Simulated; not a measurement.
# Polarisability and absorbance of two-dimensional TaCl3O (model structure)

Aim: how much light one layer of TaCl3O (model structure) absorbs, and at which energies. The cell was made here by substitution or stacking, whether or not such a phase is known.

Main program and level: unnamed code; DFT, PBE, plane-wave PAW, default files, scalar-relativistic, independent-particle optical response without local fields.

Most raw output is cut from this account.

## (1) The structure

The cell holds 5 atoms: 1 Ta, 3 Cl and 1 O. Its edges and angles: a = 5.330 Å, b = 7.329 Å, c = 33.688 Å, α = 90.0°, β = 90.0°, γ = 43.3°. All F replaced by Cl in a single layer of TaOF3. Vacuum lies along c. The height across the vacuum is the one that the program set for its solve, not the one typed.

Structure file:

```cif
data_structure
_symmetry_space_group_name_H-M 'P 1'
_symmetry_Int_Tables_number 1
_cell_length_a 5.3304
_cell_length_b 7.3286
_cell_length_c 33.6882
_cell_angle_alpha 90.000
_cell_angle_beta 90.000
_cell_angle_gamma 43.335
_cell_volume 903.14
loop_
_atom_site_label
_atom_site_type_symbol
_atom_site_fract_x
_atom_site_fract_y
_atom_site_fract_z
_atom_site_occupancy
Ta1 Ta 0.00000 0.00000 0.29398 1
Cl2 Cl 0.00000 0.00000 0.36736 1
Cl3 Cl 0.50000 0.00000 0.29398 1
Cl4 Cl 0.00000 0.00000 0.22060 1
O5 O 0.50000 0.50000 0.29398 1
```

## (2) Relaxation

Spectra hang on bond lengths, so the cell is first brought to its minimum.

This step: DFT, PBE, plane-wave PAW, default files, scalar-relativistic, relaxation.

File input.yaml:

```yaml
crystal:
  lattice:
    - [5.33043282, 0.0, 0.0]
    - [5.33043282, 5.0293826, 0.0]
    - [0.0, 0.0, 19.80747082]
  atoms:
    - { symbol: Ta, position: [0.0, 0.0, 0.5] }
    - { symbol: Cl, position: [0.0, 0.0, 0.6248039] }
    - { symbol: Cl, position: [0.5, 0.0, 0.5] }
    - { symbol: Cl, position: [0.0, 0.0, 0.3751961] }
    - { symbol: O, position: [0.5, 0.5, 0.5] }
  periodic: [true, true, false]
kpoints:
  mp_grid: { grid: [7, 7, 1] }
scf:
  occupations: { method: fermi_dirac, width: 0.05 }
hamiltonian:
  xc: pbe
  pseudopotentials: { kind: paw }
output:
  forces: true
  stress: true
relax:
  f_tol: 0.02
  max_steps: 50
  cell: {}
```

The run is started by

```sh
> dft run input.yaml --threads 4 --pin off --max-ram 8192MiB --backend cpu --events-out ev --progress --plain --runs-dir out
```

Wall time 69 s (4 threads of Intel Xeon Platinum 8375C at 2.90GHz (Ice Lake), shared host); peak memory 1.5 GiB.

With the open boundary the program solves in a cell lengthened to 33.7 Å along the normal; volumes below are of that cell.

Relaxation path:

```csv
step,energy less that of the first step (eV),largest force component (eV/Å),volume (Å³)
1,0.0000,2.3840,903.14
2,-1.3551,0.2369,860.37
3,-2.4968,0.4164,806.05
4,-3.5667,0.0153,755.88
5,-4.4241,0.1540,707.26
6,-4.8131,0.0114,658.21
7,-4.8236,0.0156,649.60
8,-4.8240,0.0003,649.54
9*,-4.8183,0.0001,649.54
10,-4.8184,0.0001,648.91
11*,-4.8183,0.0001,648.91
```

Relaxation steps marked * repeat the geometry before them on a plane-wave basis chosen anew for their cell, so energy and pressure can jump there.

The run keeps the 8 symmetry operations that it works with, so distortions that break them were not tested.

```csv
cell as run,before,after,change
a (Å),5.330,4.983,-6.5 %
b (Å),7.329,6.307,-13.9 %
γ (°),43.34,37.80,-12.8 %
```

The atoms that moved most (Å, along periodic axes as changes of fractional coordinates times the final cell, across vacuum about the mean position):

```csv
atom,dx,dy,dz,length
Cl2,0.000,0.000,-0.143,0.143
Cl4,0.000,0.000,0.143,0.143
```

Final coordinates:

```xyz
5
Lattice="4.9833 0.0000 0.0000 4.9833 3.8654 0.0000 0.0000 0.0000 33.6882" Properties=species:S:1:pos:R:3
Ta    0.0000    0.0000    9.9037
Cl    0.0000    0.0000   12.2324
Cl    2.4916    0.0000    9.9037
Cl    0.0000    0.0000    7.5751
O     4.9833    1.9327    9.9037
```

The relaxation ends with a largest force component of 9.0e-5 eV/Å.

## (3) Ground state and bands

The self-consistent density comes first; it also tells whether there is a gap, which decides the occupations and the need for a Drude term.

This step: DFT, PBE, plane-wave PAW, default files, scalar-relativistic, ground state.

The cell differs from the one that the last finished run ended in (c 33.688 → 19.660 Å).

File input.yaml:

```yaml
crystal:
  lattice:
    - [4.9832620352, 0.0, 0.0]
    - [4.9832620352, 3.8653881772, 0.0]
    - [0.0, 0.0, 19.66]
  atoms:
    - { symbol: Ta, position: [0.0, 0.0, 0.5] }
    - { symbol: Cl, position: [0.0, 0.0, 0.6184473966] }
    - { symbol: Cl, position: [0.5, 0.0, 0.5] }
    - { symbol: Cl, position: [0.0, 0.0, 0.3815526034] }
    - { symbol: O, position: [0.5, 0.5, 0.5] }
kpoints:
  mp_grid: { grid: [9, 9, 1] }
  band_path:
    path:
      - [0.0, 0.0, 0.0]
      - [0.0, 0.5, 0.0]
      - [-0.5, 0.0, 0.0]
      - [-0.5, -0.5, 0.0]
      - [0.0, 0.0, 0.0]
      - [-0.5, 0.0, 0.0]
    npoints: 12
scf:
  occupations: { method: fermi_dirac, width: 0.05 }
  n_extra_bands: 9
hamiltonian:
  xc: pbe
  pseudopotentials: { kind: paw }
output:
  forces: true
  stress: true
  populations: true
  write_bands: true
```

It took 8.3 s on 4 threads; peak memory 0.98 GiB.

Numbers from this step:

```
free energy                  : -13744.0249 eV
Fermi energy                 : -3.778 eV
gap by band count            : 1.647 eV
electrons                    : 40
symmetry operations          : 8
gap on the path              : 1.646 eV
least direct gap on the path : 1.668 eV
```

There is a gap, 1.65 eV on the path, so no carriers' term is needed.

Electronic bands along the path, in eV, zero at the Fermi level; v1 is the highest filled band, c1 the lowest empty one:

```csv
point,v4,v3,v2,v1,c1,c2,c3,c4
Γ,-1.79,-1.46,-1.44,-0.93,0.74,1.66,1.72,2.28
halfway,-1.83,-1.47,-1.41,-0.91,1.70,1.81,2.52,3.27
X,-1.90,-1.74,-1.35,-1.10,1.74,1.87,3.99,4.52
halfway,-1.89,-1.55,-1.38,-1.09,2.03,3.99,4.19,4.53
S,-1.86,-1.67,-1.12,-1.08,2.45,4.53,4.54,5.98
halfway,-1.64,-1.50,-1.17,-0.91,2.40,3.18,3.28,5.90
Y,-1.70,-1.47,-1.22,-0.93,2.09,2.29,2.36,5.79
halfway,-1.61,-1.61,-1.39,-0.93,1.42,1.93,2.28,3.89
Γ,-1.79,-1.46,-1.44,-0.93,0.74,1.66,1.72,2.28
halfway,-1.61,-1.47,-1.44,-0.91,1.98,2.75,3.27,4.01
S,-1.86,-1.67,-1.12,-1.08,2.45,4.53,4.54,5.98
```

## (4) Spectrum

The spectrum is a sum over vertical transitions between filled and empty bands at the fixed density, so many empty bands are needed.

This step: DFT, PBE, plane-wave PAW, default files, scalar-relativistic, independent-particle optical response without local fields.

input.yaml, the sections that differ from step 3:

```yaml
kpoints:
  mp_grid: { grid: [9, 9, 1] }
scf:
  occupations: { method: fixed }
output:
  optics:
    e_range: [0, 20]
    de: 0.05
    sigma: 0.1
    nscf_kmesh: { grid: [12, 12, 1] }
    bands: { spectra_wanted_up_to: 20 }
# crystal, hamiltonian: as in step 3
```

The job ended after 77 s (4 threads; peak memory 2.4 GiB).

Read-outs, printed or worked out from the files:

* static polarisability along x: 1.884 Å
* onset (0.5 % absorbance, or the direct gap if higher): 2.669 eV
* strongest absorbance peak: 3.459 eV
* peak absorbance: 17.45 %
* least direct gap on the mesh: 1.668 eV
* bands summed: 118
* spectra valid up to: 26.23 eV
* program's estimate of the k-sum error in Im epsilon: 0.13 %
* electrons in the f-sum: 30.75

The absorbance of the free sheet has structure finer than the step of the table below, so its rows give means over 0.5 eV, whole bins alone (the curve runs from 0 to 20 eV). Peaks (eV: height): E ∥ x 3.45: 17.4, 6.45: 14.9, 10.25: 12.9, 11.85: 11.9, 15.35: 13.2; E ∥ y 3.65: 19.3, 8.90: 6.90, 11.20: 13.4, 12.60: 14.2, 13.80: 13.0, 16.00: 13.5.

The absorbance of the free sheet by photon energy; means over each step:

```csv
photon energy (eV),E ∥ x (%),E ∥ y (%)
1.0,0,0
1.5,0.00462,0
2.0,0.0259,0.00712
2.5,0.197,0.257
3.0,2.17,2.88
3.5,9.55,10.1
4.0,3.79,8.22
4.5,3.17,6.08
5.0,2.70,3.46
5.5,2.51,2.54
6.0,3.93,1.28
6.5,11.1,0.711
7.0,5.75,1.88
7.5,4.25,1.77
8.0,3.64,3.16
8.5,4.46,4.72
9.0,4.33,6.19
9.5,6.00,5.27
10.0,10.0,5.82
10.5,10.2,5.96
11.0,9.03,10.2
11.5,8.19,10.9
12.0,10.1,12.4
12.5,7.63,13.8
13.0,7.29,12.5
13.5,7.55,11.1
14.0,9.09,11.6
14.5,11.0,11.1
15.0,12.1,11.7
15.5,11.2,11.3
16.0,8.64,12.6
16.5,5.01,10.3
17.0,4.33,8.55
17.5,4.01,8.61
18.0,4.20,6.78
18.5,4.08,5.16
19.0,3.48,5.58
19.5,3.96,4.00
```

The Im polarisability per area has structure finer than the step of the table below, so its rows give means over 0.5 eV, whole bins alone (the curve runs from 0 to 20 eV). Peaks (eV: height): E ∥ x 3.45: 9.69, 6.40: 4.34, 10.25: 2.28; E ∥ y 3.65: 10.4, 11.20: 2.18.

Table of Im polarisability per area by photon energy; means over each step:

```csv
photon energy (eV),E ∥ x (Å),E ∥ y (Å)
1.0,0,0
1.5,0.00431,1.1e-5
2.0,0.0204,0.00512
2.5,0.117,0.155
3.0,1.15,1.55
3.5,4.98,5.22
4.0,1.55,3.59
4.5,1.14,2.28
5.0,0.873,1.13
5.5,0.735,0.752
6.0,1.07,0.341
6.5,3.07,0.173
7.0,1.38,0.430
7.5,0.932,0.378
8.0,0.744,0.640
8.5,0.863,0.915
9.0,0.792,1.16
9.5,1.06,0.920
10.0,1.75,0.972
10.5,1.71,0.952
11.0,1.42,1.64
11.5,1.22,1.67
12.0,1.49,1.86
12.5,1.04,2.03
13.0,0.951,1.73
13.5,0.951,1.46
14.0,1.12,1.48
14.5,1.35,1.36
15.0,1.44,1.39
15.5,1.29,1.30
16.0,0.936,1.42
16.5,0.505,1.10
17.0,0.419,0.867
17.5,0.376,0.851
18.0,0.383,0.637
18.5,0.362,0.464
19.0,0.298,0.490
19.5,0.333,0.337
```

The Re polarisability per area by photon energy:

```csv
photon energy (eV),E ∥ x (Å),E ∥ y (Å)
0.0,1.88,2.03
0.5,1.91,2.05
1.0,1.97,2.13
1.5,2.11,2.29
2.0,2.35,2.59
2.5,2.96,3.30
3.0,4.04,3.67
3.5,-1.57,8.00
4.0,0.204,-1.01
4.5,0.636,-0.753
5.0,0.691,-0.436
5.5,1.12,-0.446
6.0,1.81,-0.00343
6.5,-0.244,0.421
7.0,-0.294,0.794
7.5,0.0921,0.796
8.0,0.313,1.18
8.5,0.586,1.14
9.0,0.547,0.643
9.5,1.15,0.840
10.0,0.925,0.917
10.5,-0.108,1.33
11.0,0.0526,1.62
11.5,0.0898,0.683
12.0,-0.438,0.414
12.5,-0.344,0.147
13.0,-0.0487,-0.202
13.5,0.00516,-0.118
14.0,0.0408,-0.389
14.5,0.0706,-0.352
15.0,-0.400,-0.417
15.5,-0.915,-0.592
16.0,-1.03,-0.572
16.5,-0.894,-0.976
17.0,-0.698,-0.780
17.5,-0.546,-0.931
18.0,-0.503,-0.847
18.5,-0.482,-0.856
19.0,-0.415,-0.736
19.5,-0.395,-0.796
20.0,-0.406,-0.681
```

## (5) Static response with local fields

Perturbation theory gives the static response with local fields and the functional's kernel, and it needs no empty bands.

This step: DFT, PBE, plane-wave PAW, default files, scalar-relativistic, static field response by perturbation theory with local fields.

input.yaml, the sections that differ from step 4:

```yaml
crystal:
  lattice:
    - [4.9832620352, 0.0, 0.0]
    - [4.9832620352, 3.8653881772, 0.0]
    - [0.0, 0.0, 19.66]
  atoms:
    - { symbol: Ta, position: [0.0, 0.0, 0.5] }
    - { symbol: Cl, position: [0.0, 0.0, 0.6184473966] }
    - { symbol: Cl, position: [0.5, 0.0, 0.5] }
    - { symbol: Cl, position: [0.0, 0.0, 0.3815526034] }
    - { symbol: O, position: [0.5, 0.5, 0.5] }
  periodic: [true, true, false]
dielectric: {}
# kpoints, scf, hamiltonian: as in step 4
# output: removed
```

Wall time 2.8 min (4 threads); peak memory 3.9 GiB; 10 min of CPU time.

Read-outs, printed or worked out from the files:

* static polarisability along x: 1.693 Å

Polarisability per area with local fields (Å):

```
1.69 0.00 0.00
0.00 1.89 0.00
0.00 0.00 0.41
```

Diagonal elements. Born, by row:

```csv
atom,Z*xx (e),Z*yy (e),Z*zz (e)
Ta1,7.381,10.53,1.394
Cl2,-0.693,-0.579,-0.555
Cl3,-4.628,-0.37,-0.057
Cl4,-0.693,-0.579,-0.555
O5,-1.367,-8.999,-0.228
```

The principal values of the polarisability per area with local fields are 0.41, 1.69 and 1.89 Å.

## (6) Summary of results

| Property | Result |
| --- | --- |
| gap on the path | 1.65 eV |
| least direct gap on the path | 1.67 eV |
| static polarisability along x | 1.88 Å |
| onset (0.5 % absorbance, or the direct gap if higher) | 2.67 eV |
| strongest absorbance peak | 3.46 eV |
| peak absorbance | 17.4 % |
| static polarisability along x (static response with local fields) | 1.69 Å |

At this level (PBE, independent particles) the TaCl3O sheet has a static in-plane polarisability of 1.88 Å (1.69 Å with local fields) and absorbs 0.0 % of green light at normal incidence (E ∥ x). The gap on the path, 1.65 eV, is indirect by a hair: the least direct gap lies 23 meV higher. The absorbance passes 0.5 % only at 2.67 eV, 1.00 eV above the least direct gap: the lowest transitions are weak or forbidden for this polarisation, or few states take part. In the base run the highest peak of the absorbance is 17.4 % of normally incident light, at 3.46 eV (E ∥ x, up to 20 eV). With local fields and the functional's kernel the static response is 1.69 against 1.88 for independent particles (-10 %). In the base spectrum excitons and phonon-assisted transitions are missing, and so are local fields; PBE gaps are as a rule too small, which pulls the onset down and the polarisability up. In the base run ε includes the program's bounded estimate of what the bands above those summed add. Spin-orbit coupling is left out although heavy atoms are present. In the base run the cell is 19.7 Å high, and the in-plane polarisability is (ε − 1) times that height over 4π; a run in another cell uses its own height.

[Logs are printed without paths, hosts, clocks, repeated set-up lines and the standing remarks that a program may print on its own settings, such as how far it seeks lower states.]

[Hosts, paths, dates, database ids (printed as entryN), source tags and the programs' standing remarks are cut or masked in the printed files.]
